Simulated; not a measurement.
# SiS2 (I-42d): the cell at rest

Task: relax SiS2 (I-42d) tightly.

Method: DFT PBEsol+D3(BJ), scalar-relativistic, plane waves, PAW.

## (1) Set-up

The structure is tetragonal, space group I-42d (No. 122). The conventional cell has a = 5.420 Å, b = 5.420 Å, c = 8.718 Å, α = 90.00°, β = 90.00°, γ = 90.00°. Si has 4 S at 2.13 Å nearest. S has 2 Si at 2.13 Å nearest. Farther neighbours and most contacts between anions are not listed.

## (2) Probe on a coarse mesh

First a cheap look: the gap decides the mesh and the occupations, the pressure tells how far the cell has to move.

The input, input.yaml:

```yaml
crystal:
  lattice:
    - [-2.71, 2.71, 4.359]
    - [2.71, -2.71, 4.359]
    - [2.71, 2.71, -4.359]
  atoms:
    - { symbol: Si, position: [0.0, 0.0, 0.0] }
    - { symbol: Si, position: [0.75, 0.25, 0.5] }
    - { symbol: S, position: [0.375, 0.3522, 0.4772] }
    - { symbol: S, position: [0.6478, 0.125, 0.0228] }
    - { symbol: S, position: [0.875, 0.8978, 0.5228] }
    - { symbol: S, position: [0.1022, 0.625, 0.9772] }
kpoints:
  mp_grid: { grid: [6, 6, 6] }
hamiltonian:
  xc: pbesol
  dispersion: d3bj
scf:
  occupations: { method: gaussian, width: 0.1 }
output:
  forces: true
  stress: true
  eigenvalues: true
```

Launch:

```sh
> dft run input.yaml --threads 4 --pin off --max-ram 7168MiB --backend cpu --events-out ev --progress --plain --runs-dir out
```

Numbers of over 12 decimals in the logs are rounded to 6 here.

Output:

```text
Engine: dft, aarch64-unknown-linux-gnu
Pseudopotentials: kind: paw
Pseudopotential: Si, paw, valence charge 4, recommended cutoff 420 eV (normal), Si.paw
Pseudopotential: S, paw, valence charge 6, recommended cutoff 420 eV (normal), S.paw
Functional definition: PBEsol
  exchange = pbesol_x
  correlation = pbesol_c
Crystal: 6 atoms, lattice volume = 128.052 Å³
[...]
k-point 0: bands = [... 12 lower, 2.4948, 3.5621, 3.5621, 3.8994, 6.8598, 8.0912, 8.1850, 9.6003, ... 1 higher]
  k-point 1: bands = [... 12 lower, 2.5265, 3.1051, 3.4751, 3.6064, 7.2360, 8.5195, 8.5612, 9.4059, ... 1 higher]
  k-point 2: bands = [... 12 lower, 2.9491, 3.0764, 3.5084, 3.5630, 7.6974, 8.1709, 8.7183, 9.0663, ... 1 higher]
  k-point 29: bands = [... 12 lower, 2.1387, 2.1387, 3.7626, 3.7626, 7.3440, 7.3440, 7.3675, 7.3675, ... 1 higher]
[key lines of the parts left out:]
SCF converged after 6 iterations
Free energy (F): -4787.852391 eV
Fermi energy:    5.448293 eV
P = ⅓ Tr σ = -0.5714 GPa (-5.714 kbar)
```

Run time: 7.5 s. Hardware: 4 threads of Arm Neoverse N1, shared host; peak memory 0.37 GiB.

Numbers from this step:

```
pressure           : -0.5714 GPa
gap on the k-mesh  : 2.828 eV
volume per atom    : 21.34 Å³
direct gap on mesh : 2.960 eV
```

The coarse mesh shows a gap of 2.83 eV and a pressure of -0.6 GPa.

## (3) Bringing the structure to rest

Harmonic phonons are second derivatives at a point where the forces vanish, and they are wanted at zero stress, so atoms and cell are relaxed first.

Changes to input.yaml since step 2:

```diff
@@ -18,3 +18,3 @@
 scf:
-  occupations: { method: gaussian, width: 0.1 }
+  occupations: { method: gaussian, width: 0.02 }
 output:
@@ -23 +23,10 @@
   eigenvalues: true
+  write_density: true
+  write_potential: true
+  elf: true
+  volumetric_format: npy
+relax:
+  adjacent_minimum: "off"
+  f_tol: 0.005
+  max_steps: 80
+  cell: { stress_tol: 0.05 }
```

Output:

```text
[...]
Crystal: 6 atoms, lattice volume = 128.052 Å³
Basis set: ecut = 420 eV, 2495 PW (Γ), exchange–correlation on 80×80×80 points (8 copies of the dense FFT grid, shifted against one another)
Bands: 22, of which v1, the nominal top of the filled ones, is band 16 counted from 1 (15 counted from 0)
Symmetry: 8 space group operations
[...]
k-points: 30 of 216 (time reversal used)
[...]
SCF iter   1: F=—  HF=-4787.858247 eV  |F-HF|=—  |Δ(HF+E_count)|=         —  Δρ=3.61e-3  dr2=2.30e-2  ethr=1.77e-3  ⟨swp⟩=8.2  Hψ=4241  notcnv=0  defer=1
[...]
SCF iter   6: F=-4787.852391 eV  HF=-4787.852391 eV  |F-HF|=1.38e-9  |Δ(HF+E_count)|=   4.34e-7  Δρ=2.44e-6  dr2=6.99e-9  ethr=3.13e-10  ⟨swp⟩=14.1  Hψ=5436  notcnv=0
SCF 1 converged in 6 iterations: F = -4787.852391 eV  dr2 = 6.99e-9
[...]
relax step   1: F+E_penalty+E_count = -4787.85239073 eV  Δ(F+E_penalty+E_count) = +0.000e0 eV  max|allowed force component| = 1.836e-1 eV/Å  Δτ_max = 0.0000 Å  P = -0.571 GPa  Ω = 128.052 Å³  (6 SCF iters, dr2 threshold 1.00e-7 eV, accepted)
Crystal: 6 atoms, lattice volume = 120.313 Å³
Basis set: ecut = 420 eV, 2375 PW (Γ), exchange–correlation on 80×80×80 points (8 copies of the dense FFT grid, shifted against one another)
[...]
iter 1 solved again at ethr=7.76e-5 eV; its pass at ethr=3.10e-3 eV (dr2=2.48e-2 eV) is discarded
[...]
SCF iter   6: F=-4787.882798 eV  HF=-4787.882798 eV  |F-HF|=2.00e-9  |Δ(HF+E_count)|=   4.87e-8  Δρ=1.70e-6  dr2=1.92e-9  ethr=3.65e-10  ⟨swp⟩=7.2  Hψ=4561  notcnv=0
SCF 2 converged in 6 iterations: F = -4787.882798 eV  dr2 = 1.92e-9
[...]
relax step   2: F+E_penalty+E_count = -4787.88279810 eV  Δ(F+E_penalty+E_count) = -3.041e-2 eV  max|allowed force component| = 4.115e-2 eV/Å  Δτ_max = 0.0769 Å  P = +0.364 GPa  Ω = 120.313 Å³  energy of the carried Pulay correction = +6.023e-4 eV  (6 SCF iters, dr2 threshold 6.00e-7 eV, accepted)
Crystal: 6 atoms, lattice volume = 122.295 Å³
Basis set: ecut = 420 eV, 2383 PW (Γ), exchange–correlation on 80×80×80 points (8 copies of the dense FFT grid, shifted against one another)
[...]
SCF iter   6: F=-4787.886437 eV  HF=-4787.886437 eV  |F-HF|=1.36e-10  |Δ(HF+E_count)|=   3.66e-9  Δρ=3.93e-7  dr2=1.16e-10  ethr=2.47e-11  ⟨swp⟩=6.5  Hψ=4177  notcnv=0
SCF 3 converged in 6 iterations: F = -4787.886437 eV  dr2 = 1.16e-10
[...]
relax step   3: F+E_penalty+E_count = -4787.88643721 eV  Δ(F+E_penalty+E_count) = -3.639e-3 eV  max|allowed force component| = 7.479e-3 eV/Å  Δτ_max = 0.0178 Å  P = -0.009 GPa  Ω = 122.295 Å³  energy of the carried Pulay correction = +4.445e-4 eV  (6 SCF iters, dr2 threshold 6.00e-7 eV, accepted)
[...]
relax step   4: F+E_penalty+E_count = -4787.88695985 eV  Δ(F+E_penalty+E_count) = -5.226e-4 eV  max|allowed force component| = 1.053e-2 eV/Å  Δτ_max = 0.0035 Å  P = +0.019 GPa  Ω = 122.104 Å³  energy of the carried Pulay correction = +4.596e-4 eV  (6 SCF iters, accepted)
[...]
relax step   5: F+E_penalty+E_count = -4787.88728902 eV  Δ(F+E_penalty+E_count) = -3.292e-4 eV  max|allowed force component| = 1.784e-2 eV/Å  Δτ_max = 0.0069 Å  P = -0.118 GPa  Ω = 121.908 Å³  energy of the carried Pulay correction = +4.751e-4 eV  (6 SCF iters, accepted)
[...]
relax step   6: F+E_penalty+E_count = -4787.88739347 eV  Δ(F+E_penalty+E_count) = -1.044e-4 eV  max|allowed force component| = 4.890e-4 eV/Å  Δτ_max = 0.0007 Å  P = +0.001 GPa  Ω = 121.735 Å³  energy of the carried Pulay correction = +4.888e-4 eV  (6 SCF iters, accepted)
[...]
SCF iter   1: F=—  HF=-4787.887018 eV  |F-HF|=—  |Δ(HF+E_count)|=         —  Δρ=2.19e-5  dr2=5.27e-8  ethr=1.08e-6  ⟨swp⟩=3.0  Hψ=5931  notcnv=0
eigensolver tolerance schedule: the retry pair's looser diagonalisation over-reported the residual by 6544.58 of it (diagonalisation noise at an unbounded share of the residual, at the tolerance the schedule requests for it); recorded, not acted on — ethr = c·dr2/N_el stays at c = 1.0e-1
[...]
SCF iter   2: F=—  HF=-4787.887029 eV  |F-HF|=—  |Δ(HF+E_count)|=   1.04e-5  Δρ=1.12e-5  dr2=1.36e-8  ethr=1.65e-10  ⟨swp⟩=2.5  Hψ=1190  notcnv=0
[...]
SCF iter   8: F=-4787.887029 eV  HF=-4787.887029 eV  |F-HF|=0.00e0  |Δ(HF+E_count)|=  9.09e-13  Δρ=1.92e-9  dr2=4.42e-15  ethr=1.00e-12  ⟨swp⟩=3.0  Hψ=2275  notcnv=0
SCF 7 converged in 8 iterations: F = -4787.887029 eV  dr2 = 4.42e-15
relax step   7: F+E_penalty+E_count = -4787.88702877 eV  Δ(F+E_penalty+E_count) = +3.647e-4 eV  max|allowed force component| = 5.251e-4 eV/Å  Δτ_max = 0.0000 Å  P = -0.004 GPa  Ω = 121.735 Å³  stress off target by 6.73e-3 GPa  SCF on the basis re-selected at this cell (its energy is not comparable with the rows above)  (8 SCF iters)
basis re-selected at this cell: Δ(F+E_penalty+E_count) = +3.647e-4 eV, ΔP = -0.005 GPa vs the last step (what re-selecting the basis moved, of the pressure what is left beyond the Pulay correction that the steps carried, after the strain that the cell walked since its last selection, with what the two solves' SCF thresholds leave and, on support functions, any second-order correction that the steps lacked; it is no m [...]
SCF converged after 8 iterations
Free energy (F): -4787.887029 eV
[...]
Internal energy: -4787.887029 eV  (E = F + TS)
E sigma→0 (E₀):  -4787.887029 eV
Fermi energy:    5.948906 eV
[...]
--- Forces (eV/Å), atoms counted from 1 ---
  atom   1  Si    -0.00000000     0.00000000    -0.00000000
  atom   2  Si     0.00000000     0.00000000    -0.00000000
  atom   3  S      0.00052509     0.00000000     0.00000000
  atom   4  S     -0.00000000    -0.00052509    -0.00000000
  atom   5  S     -0.00052509    -0.00000000     0.00000000
  atom   6  S     -0.00000000     0.00052509     0.00000000
  max |Σ_I F_I| component: 2.92e-17 eV/Å
--- Stress (GPa, compression-positive) ---
       -0.006732       0.000000       0.000000
        0.000000      -0.006732       0.000000
        0.000000       0.000000       0.001691
  P = ⅓ Tr σ = -0.0039 GPa (-0.039 kbar)
--- Band table (eV; the first three rows and the last of 30) ---
  k-point 0: bands = [... 12 lower, 2.8926, 4.2816, 4.2816, 4.6233, 7.2058, 8.3150, 8.8459, 10.2599, ... 2 higher]
  k-point 1: bands = [... 12 lower, 3.0003, 3.6834, 4.1951, 4.2864, 7.6233, 8.9643, 9.2242, 10.0480, ... 2 higher]
  k-point 2: bands = [... 12 lower, 3.3768, 3.6462, 4.1756, 4.2243, 8.1580, 8.8553, 9.2981, 9.6669, ... 2 higher]
  k-point 29: bands = [... 12 lower, 2.7856, 2.7856, 4.2998, 4.2998, 7.7555, 7.7555, 7.7853, 7.7853, ... 2 higher]
--- Relaxed structure (6 steps of the walk, 6 accepted, 1 SCFs on fresh bases) ---
  F+E_penalty+E_count = -4787.88702877 eV   max|allowed force component| = 5.251e-4 eV/Å   (the final SCF, on the basis selected at the relaxed cell)
  cell:  # Å, volume = 121.7351 Å³
    - [-2.645448, 2.645448, 4.348680]
    - [2.645448, -2.645448, 4.348680]
    - [2.645448, 2.645448, -4.348680]
  atoms:
    - { symbol: Si, position: [0, 4.267462425527199e-19, 4.2674624255272017e-19] }
    - { symbol: Si, position: [0.75, 0.25, 0.5] }
    - { symbol: S, position: [0.375, 0.365165, 0.490165] }
    - { symbol: S, position: [0.634835, 0.125, 0.00983455] }
    - { symbol: S, position: [0.875000, 0.884835, 0.509835] }
    - { symbol: S, position: [0.115165, 0.625000, 0.990165] }
```

The job ended after 64 s (4 threads; peak memory 0.42 GiB).

The steps of the relaxation:

| step | energy less that of the first step (eV) | largest force component (eV/Å) | pressure (GPa) | volume (Å³) |
| --- | --- | --- | --- | --- |
| 1 | 0.0000 | 0.1836 | -0.57 | 128.05 |
| 2 | -0.0304 | 0.0412 | 0.36 | 120.31 |
| 3 | -0.0340 | 0.0075 | -0.01 | 122.30 |
| 4 | -0.0346 | 0.0105 | 0.02 | 122.10 |
| 5 | -0.0349 | 0.0178 | -0.12 | 121.91 |
| 6 | -0.0350 | 0.0005 | 0.00 | 121.74 |
| 7* | -0.0346 | 0.0005 | 0.00 | 121.74 |

Relaxation steps marked * repeat the geometry before them on a plane-wave basis chosen anew for their cell, so energy and pressure can jump there.

The run keeps the 8 symmetry operations that it works with, so distortions that break them were not tested.

| conventional cell, symmetrised | before | after | change |
| --- | --- | --- | --- |
| a (Å) | 5.420 | 5.291 | -2.4 % |
| b (Å) | 5.420 | 5.291 | -2.4 % |
| c (Å) | 8.718 | 8.697 | -0.2 % |
| volume (Å³/atom) | 21.34 | 20.29 | -4.9 % |

The atoms that moved most (Å, as changes of fractional coordinates times the final cell):

| atom | dx | dy | dz | length |
| --- | --- | --- | --- | --- |
| S4 | 0.000 | -0.069 | 0.000 | 0.069 |
| S3 | 0.069 | 0.000 | 0.000 | 0.069 |
| S6 | 0.000 | 0.069 | 0.000 | 0.069 |
| S5 | -0.069 | 0.000 | 0.000 | 0.069 |

The relaxed structure:

```xyz
6
Lattice="-2.6454 2.6454 4.3487 2.6454 -2.6454 4.3487 2.6454 2.6454 -4.3487" Properties=species:S:1:pos:R:3 pbc="T T T"
Si    0.0000    0.0000    0.0000
Si    0.0000    2.6454    2.1743
S     1.2707    1.3227    1.0872
S    -1.3227    1.3748    3.2615
S     1.3748    1.3227    5.4358
S     3.9682    1.2707   -1.0872
```

Numbers from this step:

```
pressure           : -0.003924 GPa
gap on the k-mesh  : 2.514 eV
volume per atom    : 20.29 Å³
direct gap on mesh : 2.583 eV
```

Valence density in the ac plane of the conventional cell at fractional y = 0.240, with atoms of S within 0.2 Å of it. It is the smooth field of the valence electrons, not physical close to the nuclei.

Ten even steps from '_' (0.0 e/Å³) to '@' (1.1 e/Å³), each cell a mean:
```
..........______..--**##**==::
..______________::##@@@@@@##--
..____________..--%%##--##%%--
______________..--%%%%++@@%%--
______________..::++%%@@%%++::
____..::::::......::====--::__
__..==**##**--::..........____
..--%%@@@@@@**::..____________
..++@@++--%%**::..____________
..==@@##**@@**::..____________
__::**@@@@##==::..____________
__..::====--::......::::....__
______............--++##**--..
______________..--**@@@@@@**::
..____________..--%%##--%%%%--
..______________--%%@@**%%##--
..______________::++%%@@%%++::
....::::::..______::--==--::..
..--++##**==..______..........
::++@@@@@@%%--..____________..
--**%%--**@@++..____________..
--**@@**##@@==..____________..
::++%%@@%%**::______________..
..::======::..____....::::....
```
Columns run along a (5.3 Å), rows up along c (8.7 Å), edges of the conventional cell, whose origin can differ from the input's. Atoms in or near the plane, at fractional coordinates: S at (0.24, 0.12), S at (0.75, 0.37), S at (0.26, 0.62), S at (0.75, 0.88).

ELF in the ac plane of the conventional cell at fractional y = 0.240, with atoms of S within 0.2 Å of it. It is the smooth field of the valence electrons, not physical close to the nuclei.

Ten even steps from '_' (0.02) to '@' (0.91), each cell a mean:
```
::--++++++--....**@@@@@@%%##==
--........____--%%@@%%**##%%**
==..__________==%%%%==__==%%%%
==__________..--##%%++::**@@%%
::__..::----::::++%%%%%%@@@@##
__::++####**++----**##@@@@%%==
::**@@@@@@%%##==::::==****--..
++@@@@##**##%%**::........____
##@@@@--..++##**--__________..
**@@@@++--**##++::__________..
--%%@@@@%%%%##++::..::----..__
..==%%@@%%%%**--::--**##%%++..
....--++**++--::==**%%@@@@@@++
--____........::**%%##**%%@@%%
==____________==##%%==..++@@%%
--..__________==%%@@##--++%%##
::..------..__::##@@@@%%%%##++
::==**####++::__==%%@@@@##++--
==##%%@@@@@@**..__--**++==::::
++####**##@@@@++____........::
**##==..--@@@@##..__________::
**##**--++@@@@**..________..--
++%%%%%%%%@@%%--__..----::..::
==**%%%%%%##==..::++####**==::
```
Columns run along a (5.3 Å), rows up along c (8.7 Å), edges of the conventional cell, whose origin can differ from the input's. Atoms in or near the plane, at fractional coordinates: S at (0.24, 0.12), S at (0.75, 0.37), S at (0.26, 0.62), S at (0.75, 0.88).

Electrostatic potential energy in the ac plane of the conventional cell at fractional y = 0.240, with atoms of S within 0.2 Å of it. With pseudopotentials it is smooth inside the atoms' cores, unlike the true potential.

Values in eV, 24 rows by 15 columns, each cell a mean:
```
  5   6   7   8   8   9  10  10   9   4  -5 -11  -6   1   4
  6   7   8   9  10  10  10   9   6  -9 -28 -31 -29 -10   3
  7   9   9  10  10  10   9   8   2 -20 -30 -23 -31 -20   2
  9  10  10  10   9   9   8   7   2 -18 -32 -28 -31 -15   4
 10  10  10   9   9   8   7   6   3  -5 -20 -25 -18  -2   7
 10  10   8   7   6   6   6   5   4   4   1   0   3   7  10
 10   7   1  -8 -10  -3   3   5   5   6   7   8   9  10  10
  9   2 -17 -30 -31 -24  -4   5   6   7   9   9  10  11  10
  8  -2 -27 -27 -25 -31 -10   4   7   8   9  10  10  11  10
  8  -1 -24 -30 -29 -30  -8   5   7   8   9  10  10  11  10
  9   5  -8 -22 -24 -14   1   6   7   8   8   9  10  10  10
 10   9   5   1   0   3   6   6   6   6   6   6   8   9  10
 10  10   9   9   8   8   7   6   5   2  -6 -10  -4   5   9
  9  10  10  10   9   9   8   7   3 -10 -28 -31 -27  -8   6
  8   9  10  10  10  10   9   8   2 -20 -31 -24 -31 -18   3
  7   9   9  10  10  10  10   9   4 -16 -31 -28 -32 -16   3
  7   8   9   9   9  10  10  10   7  -2 -18 -25 -19  -4   4
  6   7   7   6   7   8  10  10  10   7   3   0   2   4   6
  6   4  -3 -10  -8   1   8  10  10  10   9   8   8   7   7
  5  -4 -24 -31 -30 -16   3   9  10  11  10  10   9   8   7
  4 -11 -31 -25 -27 -27  -2   8  10  11  10  10   9   8   7
  4  -9 -30 -29 -30 -24   0   9  10  11  10  10   9   8   7
  5   0 -14 -25 -23  -8   5   9  10  10  10   9   8   7   6
  5   5   3   0   1   5   9  10  10   9   7   6   6   5   5
```
Columns run along a (5.3 Å; values clipped at the 3rd and 97th percentile), rows up along c (8.7 Å), edges of the conventional cell, whose origin can differ from the input's. Atoms in or near the plane, at fractional coordinates: S at (0.24, 0.12), S at (0.75, 0.37), S at (0.26, 0.62), S at (0.75, 0.88).

In this step the volume went from 21.34 to 20.29 Å³/atom.

## (4) Relaxing to small forces for the phonons

Phonons need a cell at rest on their own settings, so the relaxation is repeated with tight tolerances on forces and stress on the k mesh and occupations of the first response run.

The input, input.yaml:

```yaml
crystal:
  lattice:
    - [-2.6454483323, 2.6454483323, 4.3486795926]
    - [2.6454483323, -2.6454483323, 4.3486795926]
    - [2.6454483323, 2.6454483323, -4.3486795926]
  atoms:
    - { symbol: Si, position: [0.0, 0.0, 0.0] }
    - { symbol: Si, position: [0.75, 0.25, 0.5] }
    - { symbol: S, position: [0.375, 0.3651654536, 0.4901654536] }
    - { symbol: S, position: [0.6348345464, 0.125, 0.0098345464] }
    - { symbol: S, position: [0.875, 0.8848345464, 0.5098345464] }
    - { symbol: S, position: [0.1151654536, 0.625, 0.9901654536] }
kpoints:
  mp_grid: { grid: [8, 8, 8] }
hamiltonian:
  xc: pbesol
  dispersion: d3bj
scf:
  occupations: { method: fixed }
output:
  forces: true
  stress: true
  eigenvalues: true
relax:
  adjacent_minimum: "off"
  f_tol: 0.001
  max_steps: 60
  cell: { stress_tol: 0.01 }
```

Output:

```text
[...]
Crystal: 6 atoms, lattice volume = 121.735 Å³
Basis set: ecut = 420 eV, 2383 PW (Γ), exchange–correlation on 80×80×80 points (8 copies of the dense FFT grid, shifted against one another)
Bands: 22, of which v1, the nominal top of the filled ones, is band 16 counted from 1 (15 counted from 0)
[... 1 set-up line as in the run before ...]
[...]
k-points: 59 of 512 (time reversal used)
[...]
- [2.6454483323, -2.6454483323, 4.3486795926]
    - [2.6454483323, 2.6454483323, -4.3486795926]
  atoms:
    - { symbol: Si, position: [0.0, 0.0, 0.0] }
    - { symbol: Si, position: [0.75, 0.25, 0.500000] }
    - { symbol: S, position: [0.375000, 0.365165, 0.490165] }
    - { symbol: S, position: [0.6348345464, 0.125000, 0.00983455] }
    - { symbol: S, position: [0.875, 0.8848345464, 0.509835] }
    - { symbol: S, position: [0.1151654536, 0.625000, 0.990165] }
[key lines of the parts left out:]
SCF converged after 5 iterations
Free energy (F): -4787.887025 eV
Fermi energy:    4.673844 eV
P = ⅓ Tr σ = -0.0039 GPa (-0.039 kbar)
```

Elapsed: 33 s, on 4 threads; peak memory 0.46 GiB.

Little changed from the start: no atom moved by 0.005 Å and no cell edge by 0.1 %.

This step gave:

```
pressure          : -0.003885 GPa
gap on the k-mesh : 2.532 eV
```

The largest force component left is 0.53 meV/Å and the pressure is -0.004 GPa, within the tolerances set. The cell now holds 20.29 Å³/atom.

## (5) Results

```yaml
space_group_after_relaxation_within_0p01_a: I-42d
lattice_constant_a: 5.291 Å
lattice_constant_b: 5.291 Å
lattice_constant_c: 8.697 Å
volume_per_atom: 20.3 Å³
gap_on_the_k_mesh: 2.53 eV
```

What this shows: The largest force component left is 0.53 meV/Å and the pressure is -0.004 GPa, within the tolerances set. The cell now holds 20.29 Å³/atom. The relaxation keeps the symmetry of its start, so it says nothing on stability against lower symmetry.

[Logs are printed without paths, hosts, clocks, repeated set-up lines and the standing remarks that a program may print on its own settings, such as how far it seeks lower states.]

[Hosts, paths, dates, database ids (printed as entryN), source tags and the programs' standing remarks are cut or masked in the printed files.]
